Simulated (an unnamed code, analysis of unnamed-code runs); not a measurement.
**Preparing LiNbF6 (R-3) as a host crystal**

Aim: the runs on the perfect crystal LiNbF6 (R-3) that a defect calculation needs first.

Method: plane-wave PAW DFT, PBEsol; single point of the host's primitive cell on a dense mesh, in the first sound run; inputs show where later runs differ, in the unnamed code.

### Step 1. Set-up

Symmetry: R-3, No. 148, trigonal system. The conventional cell has a = 5.558 Å, b = 5.558 Å, c = 13.624 Å, α = 90.00°, β = 90.00°, γ = 120.00°. Nearest to Li lie 6 F at 2.03 Å. Nearest to Nb lie 6 F at 1.90 Å. F has 1 Nb at 1.90 Å and 1 Li at 2.03 Å nearest. Farther neighbours and most contacts between anions are not listed.

### Step 2. Primitive cell on a dense mesh

A dense mesh gives the host's converged energy, against which the supercell's sampling is tested.

Contents of dense/input.yaml:

```yaml
crystal:
  lattice:
    - [2.7791415804, 1.6045381562, 4.5412116279]
    - [-2.7791415804, 1.6045381562, 4.5412116279]
    - [0.0, -3.2090762625, 4.5412116455]
  atoms:
    - { symbol: Li, position: [0.5, 0.5, 0.5] }
    - { symbol: Nb, position: [1.0, 0.0, 0.0] }
    - { symbol: F, position: [0.2419393005, 0.7603123105, 0.7559413965] }
    - { symbol: F, position: [0.7603123105, 0.7559413965, 0.2419393005] }
    - { symbol: F, position: [0.7559413965, 0.2419393005, 0.7603123105] }
    - { symbol: F, position: [0.7580606995, 0.2396876895, 0.2440586035] }
    - { symbol: F, position: [0.2396876895, 0.2440586035, 0.7580606995] }
    - { symbol: F, position: [0.2440586035, 0.7580606995, 0.2396876895] }
basis:
  ecutwfc: 420
  xc_grid: 2
hamiltonian:
  xc: pbesol
kpoints:
  mp_grid: { grid: [6, 6, 6] }
scf:
  occupations: { method: fermi_dirac, width: 0.01 }
  max_iter: 80
```

The run is started by

```bash
dft run input.yaml --threads 4 --pin off --max-ram 7536MiB --backend cpu --events-out ev --progress --plain --runs-dir out
```

Numbers of over 12 decimals in the logs are rounded to 6 here.

What it wrote:

```text
Engine: dft, aarch64-unknown-linux-gnu
Pseudopotentials: kind: paw
Pseudopotential: Li, paw, valence charge 3, recommended cutoff 420 eV (normal), Li.paw
Pseudopotential: Nb, paw, valence charge 13, recommended cutoff 420 eV (normal), Nb.paw
Pseudopotential: F, paw, valence charge 7, recommended cutoff 420 eV (normal), F.paw
Functional definition: PBEsol
  exchange = pbesol_x
  correlation = pbesol_c
Crystal: 8 atoms, lattice volume = 121.502 Å³
Basis set: ecut = 420 eV, 2421 PW (Γ), exchange–correlation on 80×80×80 points (8 copies of the dense FFT grid, shifted against one another)
Bands: 37, of which v1, the nominal top of the filled ones, is band 29 counted from 1 (28 counted from 0)
Symmetry: 6 space group operations
Space group: R-3 (ITA 148), of the structure as read, at distance tolerance 5.0e-5 Å
k-points: 40 of 216
Non-local potential: Li, projectors of the file, l = 0: 3, l = 1: 2, l = 2: 1
Non-local potential: Nb, projectors of the file, l = 0: 3, l = 1: 2, l = 2: 2, l = 3: 1
Non-local potential: F, projectors of the file, l = 0: 2, l = 1: 2, l = 2: 1
PAW form: soft (Blöchl's): semilocal exchange-correlation on the pseudo side does not see the compensation charge
PAW frozen core: Nb, regenerated for the run's functional, and the local potential with it (the file was generated under x = pbe(κ = 0.804, μ = 0.219515), c = pbe(β = 0.066725))
PAW frozen core: F, regenerated for the run's functional, and the local potential with it (the file was generated under x = pbe(κ = 0.804, μ = 0.219515), c = pbe(β = 0.066725))
PAW one-centre angular grid: Li, 110 points (default); XC on 64 Gauss nodes
PAW one-centre angular grid: Nb, 590 points (default); XC on 64 Gauss nodes
PAW one-centre angular grid: F, 110 points (default); XC on 64 Gauss nodes
Initial density: superposition of atomic densities (neutral atoms: chi_scale 0, normalization atom), corrected by the library's trained network
Initial wavefunctions: pseudopotential atomic-orbital guess
Functional: x = pbesol(κ = 0.804, μ = 0.123457), c = pbesol(β = 0.046)
SCF iter   1: F=—  HF=-9509.603099 eV  |F-HF|=—  |Δ(HF+E_count)|=         —  Δρ=1.40e-2  dr2=1.82e-1  ethr=1.77e-3  ⟨swp⟩=6.9  Hψ=6363  notcnv=0
preconditioner: auto → Resta (q_TF=auto, 2.412 Å⁻¹)  ε∞=3.5  [insulator: Δε(μ)=5.226 eV  Ē_g=14.884 eV  σ=0.010 eV  W_gap=1.00  n_scr=26 (ndim 8)  ℏωp=23.3 eV  f_vac=0.285  D(μ)=0.00/eV (n_scr^D=0)  ε∞_Penn≈3.5]
SCF iter   2: F=—  HF=-9509.563673 eV  |F-HF|=—  |Δ(HF+E_count)|=   3.94e-2  Δρ=4.38e-3  dr2=1.85e-2  ethr=3.13e-4  ⟨swp⟩=2.0  Hψ=2671  notcnv=0  defer=63
SCF iter   3: F=—  HF=-9509.559401 eV  |F-HF|=—  |Δ(HF+E_count)|=   4.27e-3  Δρ=8.85e-4  dr2=7.55e-4  ethr=3.20e-5  ⟨swp⟩=2.0  Hψ=2388  notcnv=0  defer=23
automatic band count: iteration 3 solves 36 bands in place of 37: the levels show a gap, and the empty bands left out lie too high to hold charge; the band table lists the bands solved (type scf.n_extra_bands for more)
SCF iter   4: F=—  HF=-9509.559336 eV  |F-HF|=—  |Δ(HF+E_count)|=   6.50e-5  Δρ=1.81e-4  dr2=4.65e-5  ethr=1.30e-6  ⟨swp⟩=2.0  Hψ=2834  notcnv=0  defer=23
SCF iter   5: F=—  HF=-9509.559354 eV  |F-HF|=—  |Δ(HF+E_count)|=   1.88e-5  Δρ=1.41e-4  dr2=1.43e-5  ethr=8.03e-8  ⟨swp⟩=2.3  Hψ=2645  notcnv=0  defer=23
SCF iter   6: F=—  HF=-9509.559349 eV  |F-HF|=—  |Δ(HF+E_count)|=   5.07e-6  Δρ=3.29e-5  dr2=9.72e-7  ethr=2.47e-8  ⟨swp⟩=3.0  Hψ=3062  notcnv=0  defer=23
SCF iter   7: F=-9509.559350 eV  HF=-9509.559350 eV  |F-HF|=1.32e-8  |Δ(HF+E_count)|=   1.49e-7  Δρ=5.17e-6  dr2=3.57e-8  ethr=2.09e-10  ⟨swp⟩=3.0  Hψ=3186  notcnv=0
SCF 1 converged in 7 iterations: F = -9509.559350 eV  dr2 = 3.57e-8
  greatest PAW one-centre occupation: 1.000 electrons in one spin orbital (limit 2), on the Li atom at site 0 (counted from 0), in its partial waves of l = 0
SCF converged after 7 iterations
Free energy (F): -9509.559350 eV
Harris-Foulkes:  -9509.559350 eV  (|F-HF|=1.32e-8)
Internal energy: -9509.559350 eV  (E = F + TS)
E sigma→0 (E₀):  -9509.559350 eV
Fermi energy:    1.671276 eV
--- Per-component energies (eV) ---
  E_band       = -719.026104
  E_kinetic    = 1647.585066
  E_local      = -6097.276371  (includes V_loc(G=0)·N_el)
  E_nonlocal   = 523.618178
  E_hartree    = 2274.976589
  E_xc         = -654.221723
  E_vxc        = -830.868155  (∫ρ·V_xc dr)
  E_paw        = -4196.591963  (= ΣΔE_a)
  E_vpaw       = -512.048722  (= ΣTr[D̂ρ^β])
  E_aug_tail   = 0.012299  (compensation charges beyond the density's cutoff)
  E_ewald      = -3008.104790
  E_core_change = 0.443365  (= ΣΔE_core)
  E_smearing   = -0.000000  (= −TS)
  E_closure    = 0.000000  (closes the sum)
  Σ components = -9509.559350   (vs F -9509.559350, Δ=0.00e0)
```

The job ended after 1.6 s (4 threads of Arm Neoverse V2, shared host; peak memory 0.64 GiB).

### Step 3. Self-consistent run

This step: plane-wave PAW DFT, PBEsol; single point of the defect-free supercell, a test of its k-points (unnamed code).

System of this step: LiNbF6 (R-3). The cell holds 64 atoms: 8 Li, 8 Nb and 48 F. Its edges and angles: a = 11.121 Å, b = 11.121 Å, c = 11.121 Å, α = 60.0°, β = 60.0°, γ = 60.0°.

Contents of pristine.sampling/input.yaml:

```yaml
crystal:
  lattice:
    - [5.5582831608, 3.2090763124, 9.0824232558]
    - [-5.5582831608, 3.2090763124, 9.0824232558]
    - [0.0, -6.4181525251, 9.0824232911]
  atoms:
    - { symbol: Li, position: [0.25, 0.25, 0.25] }
    - { symbol: Nb, position: [0.0, 0.0, 0.0] }
    - { symbol: F, position: [0.1209696502, 0.3801561552, 0.3779706982] }
    - { symbol: F, position: [0.3801561552, 0.3779706982, 0.1209696502] }
    - { symbol: F, position: [0.3779706982, 0.1209696502, 0.3801561552] }
    - { symbol: F, position: [0.3790303498, 0.1198438448, 0.1220293018] }
    - { symbol: F, position: [0.1198438448, 0.1220293018, 0.3790303498] }
    - { symbol: F, position: [0.1220293018, 0.3790303498, 0.1198438448] }
    - { symbol: Li, position: [0.25, 0.25, 0.75] }
    - { symbol: Nb, position: [0.0, 0.0, 0.5] }
    - { symbol: F, position: [0.1209696502, 0.3801561552, 0.8779706982] }
    - { symbol: F, position: [0.3801561552, 0.3779706982, 0.6209696502] }
    - { symbol: F, position: [0.3779706982, 0.1209696502, 0.8801561552] }
    - { symbol: F, position: [0.3790303498, 0.1198438448, 0.6220293018] }
    - { symbol: F, position: [0.1198438448, 0.1220293018, 0.8790303498] }
    - { symbol: F, position: [0.1220293018, 0.3790303498, 0.6198438448] }
    - { symbol: Li, position: [0.25, 0.75, 0.25] }
    - { symbol: Nb, position: [0.0, 0.5, 0.0] }
    - { symbol: F, position: [0.1209696502, 0.8801561552, 0.3779706982] }
    - { symbol: F, position: [0.3801561552, 0.8779706982, 0.1209696502] }
    - { symbol: F, position: [0.3779706982, 0.6209696502, 0.3801561552] }
    - { symbol: F, position: [0.3790303498, 0.6198438448, 0.1220293018] }
    - { symbol: F, position: [0.1198438448, 0.6220293018, 0.3790303498] }
    - { symbol: F, position: [0.1220293018, 0.8790303498, 0.1198438448] }
    - { symbol: Li, position: [0.25, 0.75, 0.75] }
    - { symbol: Nb, position: [0.0, 0.5, 0.5] }
    - { symbol: F, position: [0.1209696502, 0.8801561552, 0.8779706982] }
    - { symbol: F, position: [0.3801561552, 0.8779706982, 0.6209696502] }
    - { symbol: F, position: [0.3779706982, 0.6209696502, 0.8801561552] }
    - { symbol: F, position: [0.3790303498, 0.6198438448, 0.6220293018] }
    - { symbol: F, position: [0.1198438448, 0.6220293018, 0.8790303498] }
    - { symbol: F, position: [0.1220293018, 0.8790303498, 0.6198438448] }
    - { symbol: Li, position: [0.75, 0.25, 0.25] }
    - { symbol: Nb, position: [0.5, 0.0, 0.0] }
    - { symbol: F, position: [0.6209696502, 0.3801561552, 0.3779706982] }
    - { symbol: F, position: [0.8801561552, 0.3779706982, 0.1209696502] }
    - { symbol: F, position: [0.8779706982, 0.1209696502, 0.3801561552] }
    - { symbol: F, position: [0.8790303498, 0.1198438448, 0.1220293018] }
    - { symbol: F, position: [0.6198438448, 0.1220293018, 0.3790303498] }
    - { symbol: F, position: [0.6220293018, 0.3790303498, 0.1198438448] }
    - { symbol: Li, position: [0.75, 0.25, 0.75] }
    - { symbol: Nb, position: [0.5, 0.0, 0.5] }
    - { symbol: F, position: [0.6209696502, 0.3801561552, 0.8779706982] }
    - { symbol: F, position: [0.8801561552, 0.3779706982, 0.6209696502] }
    - { symbol: F, position: [0.8779706982, 0.1209696502, 0.8801561552] }
    - { symbol: F, position: [0.8790303498, 0.1198438448, 0.6220293018] }
    - { symbol: F, position: [0.6198438448, 0.1220293018, 0.8790303498] }
    - { symbol: F, position: [0.6220293018, 0.3790303498, 0.6198438448] }
    - { symbol: Li, position: [0.75, 0.75, 0.25] }
    - { symbol: Nb, position: [0.5, 0.5, 0.0] }
    - { symbol: F, position: [0.6209696502, 0.8801561552, 0.3779706982] }
    - { symbol: F, position: [0.8801561552, 0.8779706982, 0.1209696502] }
    - { symbol: F, position: [0.8779706982, 0.6209696502, 0.3801561552] }
    - { symbol: F, position: [0.8790303498, 0.6198438448, 0.1220293018] }
    - { symbol: F, position: [0.6198438448, 0.6220293018, 0.3790303498] }
    - { symbol: F, position: [0.6220293018, 0.8790303498, 0.1198438448] }
    - { symbol: Li, position: [0.75, 0.75, 0.75] }
    - { symbol: Nb, position: [0.5, 0.5, 0.5] }
    - { symbol: F, position: [0.6209696502, 0.8801561552, 0.8779706982] }
    - { symbol: F, position: [0.8801561552, 0.8779706982, 0.6209696502] }
    - { symbol: F, position: [0.8779706982, 0.6209696502, 0.8801561552] }
    - { symbol: F, position: [0.8790303498, 0.6198438448, 0.6220293018] }
    - { symbol: F, position: [0.6198438448, 0.6220293018, 0.8790303498] }
    - { symbol: F, position: [0.6220293018, 0.8790303498, 0.6198438448] }
basis:
  ecutwfc: 420
  xc_grid: 2
hamiltonian:
  xc: pbesol
kpoints:
  mp_grid: { grid: [1, 1, 1] }
scf:
  occupations: { method: fermi_dirac, width: 0.01 }
  max_iter: 80
```

What it wrote:

```text
[...]
Crystal: 64 atoms, lattice volume = 972.017 Å³
Basis set: ecut = 420 eV, 18907 PW (Γ), exchange–correlation on 150×150×150 points (8 copies of the dense FFT grid, shifted against one another)
Bands: 296, of which v1, the nominal top of the filled ones, is band 232 counted from 1 (231 counted from 0)
Symmetry: 48 space group operations
[...]
k-points: 1
[...]
SCF iter   1: F=—  HF=-76076.652806 eV  |F-HF|=—  |Δ(HF+E_count)|=         —  Δρ=1.37e-2  dr2=1.38e0  ethr=1.77e-3  ⟨swp⟩=6.0  Hψ=1096  notcnv=0  defer=6
[...]
SCF iter   7: F=-76076.323201 eV  HF=-76076.323201 eV  |F-HF|=1.01e-7  |Δ(HF+E_count)|=   1.92e-6  Δρ=3.19e-6  dr2=1.84e-7  ethr=2.09e-10  ⟨swp⟩=2.0  Hψ=505  notcnv=0
SCF 1 converged in 7 iterations: F = -76076.323201 eV  dr2 = 1.84e-7
[...]
SCF converged after 7 iterations
Free energy (F): -76076.323201 eV
[...]
Internal energy: -76076.323201 eV  (E = F + TS)
E sigma→0 (E₀):  -76076.323201 eV
Fermi energy:    1.673211 eV
[...]
```

The job ended after 4 s (4 threads; peak memory 1.3 GiB; 15 s of CPU time).

Numbers from this step:

* energy over dense mesh: 0.002369 eV/atom

(Continued in part 2 of 3.)

[Logs are printed without paths, hosts, clocks, repeated set-up lines and the standing remarks that a program may print on its own settings, such as how far it seeks lower states.]

[Hosts, paths, dates, database ids (printed as entryN), source tags and the programs' standing remarks are cut or masked in the printed files.]

[Runs of the host that timed out are not shown.]

[For some hosts the program warned that the k-mesh of the response run may be too coarse for force constants and the static dielectric constant; such warnings are not always shown.]
